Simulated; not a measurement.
# FeI2: which magnetic order is lowest, part 2 of 2

A self-consistent run ends on one state, which hangs on the start. Several orders of FeI2 are therefore started and their energies compared.

Plane-wave spin-polarised DFT; first run at PBEsol with U = 4.5 eV on Fe d; each input names its own settings.

So far, largest site moment (μB): step 2 (run 1 (ferro +)) 3.66.

The database entry behind the starting cell has ideal inner coordinates that were not refined, so it need not match the best structure at ambient conditions.

## Step 3: Run 2 (antiferro q=(0,1/2,0) +−)

Level of this step: PBEsol with U = 4.5 eV on Fe d; plane-wave spin-polarised DFT, collinear, PAW, self-consistent single point; PAW set soft_1.

Wavevectors q are in fractions of the reciprocal vectors of the first cell as typed.

Now an order with opposed moments, at the same cutoff and smearing.

To compare like with like, the orbital state of the lowest run so far is carried over.

The cell is doubled to 6 atoms to hold this order.

File input.yaml:

```yaml
crystal:
  lattice:
    - [4.04, 0.0, 0.0]
    - [-4.04, 6.9974852626, 0.0]
    - [0.0, 0.0, 6.75]
  atoms:
    - { symbol: Fe, position: [0.0, 0.0, 0.0], spin: 4.0 }
    - { symbol: Fe, position: [0.0, 0.5, 0.0], spin: -4.0 }
    - { symbol: I, position: [0.3333333333, 0.3333333334, 0.25] }
    - { symbol: I, position: [0.3333333333, 0.8333333333, 0.25] }
    - { symbol: I, position: [0.6666666667, 0.1666666666, 0.75] }
    - { symbol: I, position: [0.6666666667, 0.6666666666, 0.75] }
magnetization:
  spin_polarized: true
kpoints:
  mp_grid: { grid: [8, 4, 4] }
hamiltonian:
  xc: pbesol
  hubbard:
    occupation_matrices:
      a0_more:
        matrix:
          - [0.998, 0.0, 0.0, 0.0, 0.0]
          - [0.0, 0.9979, 0.0, 0.0002, 0.0]
          - [0.0, 0.0, 0.9979, 0.0002, 0.0002]
          - [0.0, 0.0002, 0.0002, 0.9973, -0.0003]
          - [0.0, 0.0, 0.0002, -0.0003, 0.9977]
      a0_less:
        matrix:
          - [0.0229, 0.006, -0.0034, -0.0019, 0.0032]
          - [0.006, 0.1867, 0.1314, -0.1823, -0.0597]
          - [-0.0034, 0.1314, 0.3385, -0.2702, -0.1823]
          - [-0.0019, -0.1823, -0.2702, 0.5675, 0.3017]
          - [0.0032, -0.0597, -0.1823, 0.3017, 0.2191]
    sites:
      - { site: 0, l: d, u_eff: 4.5, starting_ns: [{ spin: up, occupation_matrix: a0_more }, { spin: down, occupation_matrix: a0_less }] }
      - { site: 1, l: d, u_eff: 4.5, starting_ns: [{ spin: up, occupation_matrix: a0_less }, { spin: down, occupation_matrix: a0_more }] }
    projectors: ortho-atomic
  pseudopotentials: { kind: paw, paw: { folder: soft_1 }, xc_functional: pbe }
scf:
  occupations: { method: fermi_dirac, width: 0.05 }
  lower_state_search: "off"
checkpoint:
  write: ground.run
  compress: false
  write_wavefunctions: false
  write_every: 100000
```

The run is started by

```sh
$ dft run input.yaml --threads 4 --pin off --max-ram 8192MiB --backend cpu --events-out ev --progress --plain --runs-dir out
```

Numbers of over 12 decimals in the logs are rounded to 6 here.

Output:

```text
Warning: crystal.symmetry: narrowed to the stabiliser of the occupation matrices — unitary ops 4 → 2, anti-unitary 4 → 2; lowered by the specified shells (site 0, l: d), (site 1, l: d); largest admitted image defect 4.4e-16, smallest excluded 6.0e-1 — at a splitting's scale: the group the occupation matrices' own texture admits
[...]
Crystal: 6 atoms, lattice volume = 190.821 Å³
Basis set: ecut = 420 eV, 3761 PW (Γ)
Bands: 65, of which v1, the nominal top of the filled ones, is band 50 counted from 1 (49 counted from 0)
Symmetry: 2 space group operations
k-points: 68 of 128
[...]
Starting moments: Σ|m| = 8 μB on 2 of 6 sites
[...]
WARN: the translation (0, 0.5, 0) carries every atom to within crystal.symmetry.tolerance of an atom of its element with the starting moment reversed, but both spin channels are solved: site 2 translated lies 7.07e-11 (fractional; 3.50e-10 Å) from site 3 (counted from 0 in this solve's list of atoms, which can differ from the deck's where the deck declares a space group, asks for a supercell or sets defects), and one [...]
SCF iter   1: F=—  HF=-38629.414714 eV  |F-HF|=—  |Δ(HF+E_count)|=         —  Δρ=1.11e-1 (↑1.11e-1 ↓1.11e-1)  dr2=8.86e1  dr2_m=8.85e0  M=-0.000 μB ∫|m|=4.460 μB  β_m=0.30  ethr=3.10e-3  ⟨swp⟩=7.4  Hψ=36540  notcnv=0  defer=216
[...]
SCF iter  15: F=-38625.136893 eV  HF=-38625.136893 eV  |F-HF|=9.93e-8  |Δ(HF+E_count)|=   3.49e-7  Δρ=3.57e-6 (↑3.57e-6 ↓3.55e-6)  dr2=4.08e-8  dr2_m=9.12e-9  M=-0.000 μB ∫|m|=7.721 μB  ethr=1.00e-10  ⟨swp⟩=1.2  Hψ=23946  notcnv=0
SCF 1 converged in 15 iterations: F = -38625.136893 eV  dr2 = 4.08e-8
[...]
SCF converged after 15 iterations
Magnetization: -0.0000 μB (50.0000 up, 50.0000 down)
Absolute magnetization: 7.7186 μB (∫|ρ↑−ρ↓|, with the PAW one-centre terms)
[...]
Per-site moments (μB) at R_I (Å): [(3.648875, 1.187555), (-3.648876, 1.187555), (-0.019671, 1.187555), (0.019672, 1.187555), (0.019672, 1.187555), (-0.019671, 1.187555)]
Free energy (F): -38625.136893 eV
[...]
Internal energy: -38625.136893 eV  (E = F + TS)
E sigma→0 (E₀):  -38625.136893 eV
Fermi energy:    7.868735 eV
[...]
--- Specified on-site occupations, and those of the state reported ---
  electrons in the specified blocks: 12.6470 specified, 12.6561 found
  site 1 (l=d) ↑: largest change of an orbital's occupation 0.0038; electrons 1.3347 specified, 1.3374 found; spectral distance 0.0030
  site 0 (l=d) ↓: largest change of an orbital's occupation 0.0038; electrons 1.3347 specified, 1.3374 found; spectral distance 0.0030
[...]
Occupation matrices written to <dir>
```

It took 30 s on 4 threads of Intel Xeon Platinum 8259CL at 2.50GHz (Skylake/Cascade Lake), shared host; peak memory 1.6 GiB.

Site moment by atom:

```tsv
atom	site moment (μB)
Fe1	3.65
Fe2	-3.65
I3	-0.02
I4	0.02
I5	0.02
I6	-0.02
```

The run ends antiferromagnetic, with moments up to 3.65 μB, 0.557 meV an atom below the first run in free energy.

## Step 4: Start 3: ferro +

The density is converged from the given moments; the state reached depends on that start.

The same order again, its shells started from the orbital state of the lowest run.

File input.yaml:

```yaml
crystal:
  lattice:
    - [4.04, 0.0, 0.0]
    - [-2.02, 3.4987426313, 0.0]
    - [0.0, 0.0, 6.75]
  atoms:
    - { symbol: Fe, position: [0.0, 0.0, 0.0], spin: 4.0 }
    - { symbol: I, position: [0.3333333333, 0.6666666667, 0.25] }
    - { symbol: I, position: [0.6666666667, 0.3333333333, 0.75] }
magnetization:
  spin_polarized: true
kpoints:
  mp_grid: { grid: [8, 8, 4] }
hamiltonian:
  xc: pbesol
  hubbard:
    occupation_matrices:
      a0_more:
        matrix:
          - [0.998, 0.0, 0.0, 0.0, 0.0]
          - [0.0, 0.9978, 0.0, 0.0003, 0.0]
          - [0.0, 0.0, 0.9978, 0.0002, 0.0002]
          - [0.0, 0.0003, 0.0002, 0.9973, -0.0003]
          - [0.0, 0.0, 0.0002, -0.0003, 0.9977]
      a0_less:
        matrix:
          - [0.0245, 0.0074, -0.003, -0.0029, 0.003]
          - [0.0074, 0.1873, 0.1289, -0.1809, -0.0594]
          - [-0.003, 0.1289, 0.3366, -0.2709, -0.1824]
          - [-0.0029, -0.1809, -0.2709, 0.568, 0.303]
          - [0.003, -0.0594, -0.1824, 0.303, 0.221]
    sites:
      - { site: 0, l: d, u_eff: 4.5, starting_ns: [{ spin: up, occupation_matrix: a0_more }, { spin: down, occupation_matrix: a0_less }] }
    projectors: ortho-atomic
  pseudopotentials: { kind: paw, paw: { folder: soft_1 }, xc_functional: pbe }
scf:
  occupations: { method: fermi_dirac, width: 0.05 }
  lower_state_search: "off"
checkpoint:
  write: ground.run
  compress: false
  write_wavefunctions: false
  write_every: 100000
```

Output:

```text
[...]
Crystal: 3 atoms, lattice volume = 95.411 Å³
Basis set: ecut = 420 eV, 1883 PW (Γ)
Bands: 33, of which v1, the nominal top of the filled ones, is band 25 counted from 1 (24 counted from 0)
Symmetry: 2 space group operations
k-points: 132 of 256
[...]
Starting moments: Σ|m| = 4 μB on 1 of 3 sites
[...]
Per-site moments (μB) at R_I (Å): [(3.657821, 1.187555), (0.076740, 1.187555), (0.076740, 1.187555)]
Free energy (F): -19312.566774 eV
[...]
Internal energy: -19312.566774 eV  (E = F + TS)
E sigma→0 (E₀):  -19312.566774 eV
Fermi energy:    7.817424 eV
[...]
--- Specified on-site occupations, and those of the state reported ---
  electrons in the specified blocks: 6.3260 specified, 6.3258 found
[...]
Occupation matrices written to <dir>
[key lines of the parts left out:]
SCF converged after 12 iterations
Magnetization: 4.0000 μB (27.0000 up, 23.0000 down)
```

The job ended after 11 s (4 threads; peak memory 0.93 GiB; 42 s of CPU time).

Site moment by atom:

```tsv
atom	site moment (μB)
Fe1	3.66
I2	0.08
I3	0.08
```

The run ends ferromagnetic, with moments up to 3.66 μB.

It ends on the same state as the earlier run of this order.

## Step 5: Energies of the orders

Lowest of the starts tried; no proof of the ground state. Ranking, by row:

```tsv
typed order	final state	order kept	energy over the lowest (meV an atom)	energy (meV a magnetic atom)	largest moment (μB)	net moment (μB a cell)	atoms
antiferro q=(0,1/2,0) +-	antiferromagnetic	yes	0	0	3.649	0	6
ferro +	ferromagnetic	yes	0.557	1.672	3.658	4	3
```

## Step 6: Summary of results

```
lowest state found                : antiferromagnetic (typed antiferro q=(0,1/2,0) +−)
largest site moment in that state : 3.65 μB
net moment a cell in that state   : 0 μB
next state                        : ferromagnetic, 1.67 meV a magnetic atom higher
```

Of the runs that finished, the antiferromagnetic state from the start «antiferro q=(0,1/2,0) +−» lies lowest, with moments up to 3.65 μB, 1.7 meV a magnetic atom below the next, a ferromagnetic state. The two lowest states lie so close that the mesh, the functional or spin–orbit coupling could swap them. The moments on Fe change by no more than 1 % between the orders, so they keep their size. A coupling run on the lowest state with moments reads a negative rotation (-3.8 meV a cell at q = (0.00, -0.50, 0.25) of its cell, a point of a coarse mesh), so another order, collinear or not, may lie lower; for orders in the ranking the self-consistent energies outweigh this reading.

**Limits.** Only 2 distinct end states were reached, which is no proof of the ground state: further patterns and wavevectors are not in the ranking. The cell is a database entry; whether it is the phase that this substance takes at low temperature was not checked, so the results belong to this structure alone. The program's own search for lower states was off in the run that this rests on.

[Logs and program files are shortened in this print: banners, set-up blocks, solver, clock and traceback lines can be left out without a mark of their own.]

[Logs are printed without paths, hosts, clocks, repeated set-up lines and the standing remarks that a program may print on its own settings, such as how far it seeks lower states.]

[Hosts, paths, dates, database ids (printed as entryN), source tags and the programs' standing remarks are cut or masked in the printed files.]

[Where a cell is said to come from a database of computed structures, the database is the Materials Project.]
